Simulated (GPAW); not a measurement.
# FeAs2 (Lollingite): G0W0 with GPAW, start to end

How does a plane-wave GW calculation on FeAs2 (Lollingite) run from the first input to the gap?

Calculated with GPAW 26.7.0; LDA and many-body steps on it, plane waves.

**Experimental background.**

- Gap 200 meV: transport activation gap from resistivity above 200 K; electrical resistivity, thermal activation fit; bulk crystal (single crystal grown by chemical vapor transport) (“Highly Dispersive Electron Relaxation and Colossal Thermoelectricity in the Correlated Semiconductor FeSb2”, 2013, arxiv:1309.3048).

Most raw output is cut from this account.

## 1. The structure

The structure is orthorhombic, space group Pnnm (No. 58). Conventional cell: a = 5.301 Å, b = 5.986 Å, c = 2.882 Å, α = 90.00°, β = 90.00°, γ = 90.00°. Nearest to Fe lie 6 As at 2.36 to 2.39 Å. Nearest to As lie 3 Fe at 2.36 to 2.39 Å and 1 As at 2.49 Å. Farther neighbours are not listed.

The cell and positions come from the Crystallography Open Database and are kept as given unless a step says otherwise.

## 2. Ground state

This step: GPAW 26.7.0; DFT, LDA, plane waves, PAW.

The ground-state density comes first.

Input file run.py:

```python
import json
import numpy as np
from gpaw.mpi import world
from ase import Atoms
from gpaw import GPAW, PW, FermiDirac

atoms = Atoms(['Fe', 'Fe', 'As', 'As', 'As', 'As'],
    cell=[[5.3012000000, 0.0000000000, 0.0000000000],
      [0.0000000000, 5.9858000000, 0.0000000000],
      [0.0000000000, 0.0000000000, 2.8822000000]],
    scaled_positions=[[0.0000000000, 0.0000000000, 0.0000000000],
      [0.5000000000, 0.5000000000, 0.5000000000],
      [0.1763000000, 0.3624000000, 0.0000000000],
      [0.8237000000, 0.6376000000, 0.0000000000],
      [0.6763000000, 0.1376000000, 0.5000000000],
      [0.3237000000, 0.8624000000, 0.5000000000]],
    pbc=(True, True, True))
calc = GPAW(mode=PW(600),
    xc='LDA',
    kpts={'size': (4, 4, 8), 'gamma': True},
    occupations=FermiDirac(0.001),
    nbands=-9,
    convergence={'density': 1e-6, 'bands': -3},
    maxiter=100,
    txt='gs.txt')
atoms.calc = calc
res = {'energy': atoms.get_potential_energy()}
kpts = calc.get_ibz_k_points()
res['kpts'] = kpts
res['eigenvalues'] = [calc.get_eigenvalues(kpt=k) for k in range(len(kpts))]
res['n_electrons'] = calc.get_number_of_electrons()
calc.write('gs.gpw')

if world.rank == 0:
    with open('result.json', 'w') as f:
        json.dump(res, f, default=lambda x: x.tolist())
```

Started as:

```console
$ mpirun -n 4 gpaw python run.py
```

It took 31 s on 4 MPI ranks of Arm Neoverse V2, shared host; peak memory 0.81 GiB; 2.1 min of CPU time.

This step gave:

```yaml
total_energy: -44.10 eV
gap: 0.2645 eV
k_of_the_valence_top: 0, 0.5, 0.125
k_of_the_conduction_bottom: 0, 0, 0.25
least_direct_gap: 0.4265 eV
```

The gap is indirect, with the least direct gap 0.16 eV higher.

## 3. Bands along the symmetry lines

The cheap functional maps the bands first; the places of the edges decide which points the dearer methods must see.

Input file run.py:

```python
import json
import numpy as np
from gpaw.mpi import world
from gpaw import GPAW

path = [[0.000000, 0.000000, 0.000000],
    [0.062500, 0.000000, 0.000000],
    [0.125000, 0.000000, 0.000000],
    [0.187500, 0.000000, 0.000000],
    [0.250000, 0.000000, 0.000000],
    [0.312500, 0.000000, 0.000000],
    [0.375000, 0.000000, 0.000000],
    [0.437500, 0.000000, 0.000000],
    [0.500000, 0.000000, 0.000000],
    [0.500000, 0.062500, 0.000000],
    [0.500000, 0.125000, 0.000000],
    [0.500000, 0.187500, 0.000000],
    [0.500000, 0.250000, 0.000000],
    [0.500000, 0.312500, 0.000000],
    [0.500000, 0.375000, 0.000000],
    [0.500000, 0.437500, 0.000000],
    [0.500000, 0.500000, 0.000000],
    [0.437500, 0.500000, 0.000000],
    [0.375000, 0.500000, 0.000000],
    [0.312500, 0.500000, 0.000000],
    [0.250000, 0.500000, 0.000000],
    [0.187500, 0.500000, 0.000000],
    [0.125000, 0.500000, 0.000000],
    [0.062500, 0.500000, 0.000000],
    [0.000000, 0.500000, 0.000000],
    [0.000000, 0.437500, 0.000000],
    [0.000000, 0.375000, 0.000000],
    [0.000000, 0.312500, 0.000000],
    [0.000000, 0.250000, 0.000000],
    [0.000000, 0.187500, 0.000000],
    [0.000000, 0.125000, 0.000000],
    [0.000000, 0.062500, 0.000000],
    [0.000000, 0.000000, 0.000000],
    [0.000000, 0.000000, 0.062500],
    [0.000000, 0.000000, 0.125000],
    [0.000000, 0.000000, 0.187500],
    [0.000000, 0.000000, 0.250000],
    [0.000000, 0.000000, 0.312500],
    [0.000000, 0.000000, 0.375000],
    [0.000000, 0.000000, 0.437500],
    [0.000000, 0.000000, 0.500000],
    [0.062500, 0.000000, 0.500000],
    [0.125000, 0.000000, 0.500000],
    [0.187500, 0.000000, 0.500000],
    [0.250000, 0.000000, 0.500000],
    [0.312500, 0.000000, 0.500000],
    [0.375000, 0.000000, 0.500000],
    [0.437500, 0.000000, 0.500000],
    [0.500000, 0.000000, 0.500000],
    [0.500000, 0.062500, 0.500000],
    [0.500000, 0.125000, 0.500000],
    [0.500000, 0.187500, 0.500000],
    [0.500000, 0.250000, 0.500000],
    [0.500000, 0.312500, 0.500000],
    [0.500000, 0.375000, 0.500000],
    [0.500000, 0.437500, 0.500000],
    [0.500000, 0.500000, 0.500000],
    [0.437500, 0.500000, 0.500000],
    [0.375000, 0.500000, 0.500000],
    [0.312500, 0.500000, 0.500000],
    [0.250000, 0.500000, 0.500000],
    [0.187500, 0.500000, 0.500000],
    [0.125000, 0.500000, 0.500000],
    [0.062500, 0.500000, 0.500000],
    [0.000000, 0.500000, 0.500000],
    [0.000000, 0.437500, 0.500000],
    [0.000000, 0.375000, 0.500000],
    [0.000000, 0.312500, 0.500000],
    [0.000000, 0.250000, 0.500000],
    [0.000000, 0.187500, 0.500000],
    [0.000000, 0.125000, 0.500000],
    [0.000000, 0.062500, 0.500000],
    [0.000000, 0.000000, 0.500000],
    [0.500000, 0.000000, 0.000000],
    [0.500000, 0.000000, 0.062500],
    [0.500000, 0.000000, 0.125000],
    [0.500000, 0.000000, 0.187500],
    [0.500000, 0.000000, 0.250000],
    [0.500000, 0.000000, 0.312500],
    [0.500000, 0.000000, 0.375000],
    [0.500000, 0.000000, 0.437500],
    [0.500000, 0.000000, 0.500000],
    [0.000000, 0.500000, 0.000000],
    [0.000000, 0.500000, 0.062500],
    [0.000000, 0.500000, 0.125000],
    [0.000000, 0.500000, 0.187500],
    [0.000000, 0.500000, 0.250000],
    [0.000000, 0.500000, 0.312500],
    [0.000000, 0.500000, 0.375000],
    [0.000000, 0.500000, 0.437500],
    [0.000000, 0.500000, 0.500000],
    [0.500000, 0.500000, 0.000000],
    [0.500000, 0.500000, 0.062500],
    [0.500000, 0.500000, 0.125000],
    [0.500000, 0.500000, 0.187500],
    [0.500000, 0.500000, 0.250000],
    [0.500000, 0.500000, 0.312500],
    [0.500000, 0.500000, 0.375000],
    [0.500000, 0.500000, 0.437500],
    [0.500000, 0.500000, 0.500000]]
calc = GPAW('gs.gpw').fixed_density(kpts=path,
    symmetry='off',
    nbands=28,
    convergence={'bands': 24},
    txt='bands.txt')
res = {}
kpts = calc.get_ibz_k_points()
res['kpts'] = kpts
res['eigenvalues'] = [calc.get_eigenvalues(kpt=k) for k in range(len(kpts))]
res['n_electrons'] = calc.get_number_of_electrons()

if world.rank == 0:
    with open('result.json', 'w') as f:
        json.dump(res, f, default=lambda x: x.tolist())
```

Started as:

```console
$ mpirun -n 4 gpaw python run.py
```

The job ended after 62 s (4 MPI ranks; peak memory 1 GiB).

Numbers from this step:

```
gap                        : 0.2335 eV
k of the valence top       : 0, 0.5, 0.1875
k of the conduction bottom : 0, 0, 0.3125
least direct gap           : 0.5751 eV
```

The gap is 0.234 eV, −0.031 eV from the run before at this level.

The electronic bands at the labelled points (eV, zero at the top of the highest filled band):

```csv
point,band 15,band 16,band 17,band 18,band 19,band 20,band 21,band 22
Γ,-0.56,-0.21,-0.16,-0.07,1.61,2.47,4.21,4.72
halfway,-0.59,-0.33,-0.18,-0.10,1.90,2.97,3.43,4.11
X,-0.59,-0.59,-0.16,-0.16,3.16,3.16,3.60,3.60
halfway,-0.93,-0.93,-0.14,-0.14,2.06,2.06,4.34,4.34
S,-1.05,-1.05,-0.11,-0.11,1.33,1.33,4.33,4.33
halfway,-0.62,-0.62,-0.15,-0.15,1.77,1.77,3.93,3.93
Y,-0.24,-0.24,-0.20,-0.20,2.40,2.40,2.92,2.92
halfway,-0.54,-0.23,-0.18,-0.13,1.74,2.65,2.80,3.87
Γ,-0.56,-0.21,-0.16,-0.07,1.61,2.47,4.21,4.72
halfway,-0.71,-0.62,-0.60,-0.41,0.24,1.00,1.64,2.39
Z,-0.93,-0.93,-0.33,-0.33,0.52,0.52,1.86,1.86
halfway,-1.07,-1.07,-0.38,-0.38,0.64,0.64,1.77,1.77
U,-0.91,-0.91,-0.45,-0.45,0.78,0.78,1.76,1.76
halfway,-0.77,-0.77,-0.26,-0.26,0.71,0.71,1.95,1.95
R,-0.80,-0.80,-0.04,-0.04,0.55,0.55,2.44,2.44
halfway,-0.82,-0.82,-0.48,-0.48,0.52,0.52,1.72,1.72
T,-0.94,-0.94,-0.40,-0.40,0.49,0.49,0.86,0.86
halfway,-1.08,-1.08,-0.50,-0.50,0.52,0.52,1.41,1.41
Z,-0.93,-0.93,-0.33,-0.33,0.52,0.52,1.86,1.86
jump to X,-0.59,-0.59,-0.16,-0.16,3.16,3.16,3.60,3.60
halfway,-0.76,-0.76,-0.45,-0.45,1.45,1.45,1.93,1.93
U,-0.91,-0.91,-0.45,-0.45,0.78,0.78,1.76,1.76
jump to Y,-0.24,-0.24,-0.20,-0.20,2.40,2.40,2.92,2.92
halfway,-1.03,-1.03,-0.04,-0.04,0.76,0.76,2.31,2.31
T,-0.94,-0.94,-0.40,-0.40,0.49,0.49,0.86,0.86
jump to S,-1.05,-1.05,-0.11,-0.11,1.33,1.33,4.33,4.33
```

## 4. Empty states on the mesh, 4×4×6 mesh, 317 bands

The sums over transitions need many empty states on a uniform mesh; this step solves for them.

Input file run.py:

```python
import json
import numpy as np
from gpaw.mpi import world
from gpaw import GPAW

calc = GPAW('gs.gpw').fixed_density(kpts={'size': (4, 4, 6), 'gamma': True},
    parallel={'domain': 1, 'band': 1},
    txt='nscf.txt')
calc.diagonalize_full_hamiltonian(nbands=317)
calc.write('full.gpw', mode='all')
res = {}
kpts = calc.get_ibz_k_points()
res['kpts'] = kpts
res['eigenvalues'] = [calc.get_eigenvalues(kpt=k) for k in range(len(kpts))]
res['n_electrons'] = calc.get_number_of_electrons()

if world.rank == 0:
    with open('result.json', 'w') as f:
        json.dump(res, f, default=lambda x: x.tolist())
```

Started as:

```console
$ mpirun -n 4 gpaw python run.py
```

Elapsed: 4.7 min, on 4 MPI ranks; peak memory 4.3 GiB.

Numbers from this step:

```yaml
gap: 0.2474 eV
k_of_the_valence_top: 0, 0.5, 0.1667
k_of_the_conduction_bottom: 0, 0, 0.3333
least_direct_gap: 0.4546 eV
k_points_computed: 40
lowest_point_of_the_top_converged_band_above_the_valence_top: 112.9689 eV
```

On this mesh the gap is 0.247 eV.

## 5. Screening and self-energy, 4×4×6 mesh, 143 bands, screening to 78 eV

Now the one-shot GW correction: screening in the RPA, then the self-energy of the levels asked for.

This step: G0W0 on LDA, plane waves, PAW.

Input file run.py:

```python
import json
import numpy as np
from gpaw.mpi import world
from gpaw.response.g0w0 import G0W0

gw = G0W0('full.gpw',
    filename='gw',
    kpts=[0, 2, 6, 9],
    bands=(16, 20),
    ecut=78,
    nbands=143,
    integrate_gamma='WS',
    ppa=True)
gw.calculate()
res = {mode: {k: v for k, v in r.items() if k != 'sigma_eskwn'}
       for mode, r in gw.all_results.items()}

if world.rank == 0:
    with open('result.json', 'w') as f:
        json.dump(res, f, default=lambda x: x.tolist())
```

Started as:

```console
$ mpirun -n 4 gpaw python run.py
```

It took 8.7 min on 4 MPI ranks; peak memory 2.4 GiB; 35 min of CPU time.

Numbers from this step:

```
G0W0 gap on the mesh                         : 0.5607 eV
least direct G0W0 gap on the computed points : 0.7083 eV
Z at the valence top                         : 0.6759
Z at the conduction bottom                   : 0.6897
starting gap on the mesh                     : 0.2474 eV
k of the valence top                         : 0, 0, 0
k of the conduction bottom                   : 0, 0, 0.3333
```

The gap on the mesh goes from 0.25 eV to 0.56 eV, a correction of +0.31 eV.

Limits: finite bands, cutoff and mesh; no spin polarisation; d states lean on the start; no spin-orbit coupling; coarse k mesh. v1 is the top filled band, c1 the lowest empty one. Levels before and after the correction, in eV, zero at the valence-band top of each column:

```csv
,conduction bottom,valence top
Kohn-Sham,0.25,0.00
G0W0,0.56,0.00
```

|  | level | energy (eV) |
| --- | --- | --- |
| Kohn-Sham | Γ v2 | -0.155 |
| Kohn-Sham | Γ v1 | -0.070 |
| Kohn-Sham | Γ c1 | 1.609 |
| Kohn-Sham | Γ c2 | 2.473 |
| Kohn-Sham | (0 0 0.333) v2 | -0.653 |
| Kohn-Sham | (0 0 0.333) v1 | -0.329 |
| Kohn-Sham | (0 0 0.333) c1 | 0.247 |
| Kohn-Sham | (0 0 0.333) c2 | 0.613 |
| G0W0 | Γ v2 | -0.094 |
| G0W0 | Γ v1 | 0.000 |
| G0W0 | Γ c1 | 1.964 |
| G0W0 | Γ c2 | 2.507 |
| G0W0 | (0 0 0.333) v2 | -0.606 |
| G0W0 | (0 0 0.333) v1 | -0.160 |
| G0W0 | (0 0 0.333) c1 | 0.561 |
| G0W0 | (0 0 0.333) c2 | 0.842 |

## 6. Where the time went

Times are wall times on 4 MPI ranks of Arm Neoverse V2, shared host, good to a factor of about two.

| step | time | share | memory (GiB) |
| --- | --- | --- | --- |
| ground state | 31 s | 3 % | 0.81 |
| bands along the symmetry lines | 62 s | 7 % | 1 |
| empty states on the mesh | 4.7 min | 31 % | 4.3 |
| screening and self-energy | 8.7 min | 58 % | 2.4 |

## 7. What came out

- LDA gap: 0.23 eV, indirect
- G0W0 gap on the mesh: 0.56 eV
- GW settings: 4×4×6 mesh, 143 bands, screening to 78 eV, Godby-Needs plasmon pole
- known limits: not at the basis limit; no spin polarisation; d states lean on the start; no spin-orbit coupling; coarse k mesh

What this shows: G0W0 moves the gap on the mesh from 0.25 eV to 0.56 eV (+0.31 eV), with Z of 0.68 and 0.69 at the edges. The dearest step here is «screening and self-energy». Against experiment, by G0W0@LDA: the gap of 0.55 eV lies +0.35 eV from the measured 200 meV (transport, 2013). The calculation has static nuclei and no excitons; a measured gap holds zero-point and thermal motion, which mostly lowers it. Bands and cutoff are finite, so the gap is not at the basis limit. The miss can reach some tenths of an eV and take either sign; the mesh is an error of its own. These stock PAW sets were not made for GW; the filled d or f shell of As lies in the frozen core, which bears on start and correction. The 4×4×6 mesh is coarse for this cell, which bears on the long-range parts of exchange and screening. The runs have no spin polarisation. For a closed low-spin shell that is the natural state; where a d or f shell is open it is a constraint, and the gap is then not the crystal's own. With d states at the gap, one-shot GW leans hard on its start. The many-body steps are scalar-relativistic: spin-orbit coupling is not in them.

[Paths, hosts, dates, memory and timing lines, banners, echoed tables and standing remarks are left out of the program output.]

[Logs are printed without paths, hosts, clocks, repeated set-up lines and the standing remarks that a program may print on its own settings, such as how far it seeks lower states.]

[Runs of the session that timed out or met a known fault of the program may be left out.]

[Hosts, paths, dates, database ids (printed as entryN), source tags and the programs' standing remarks are cut or masked in the printed files.]
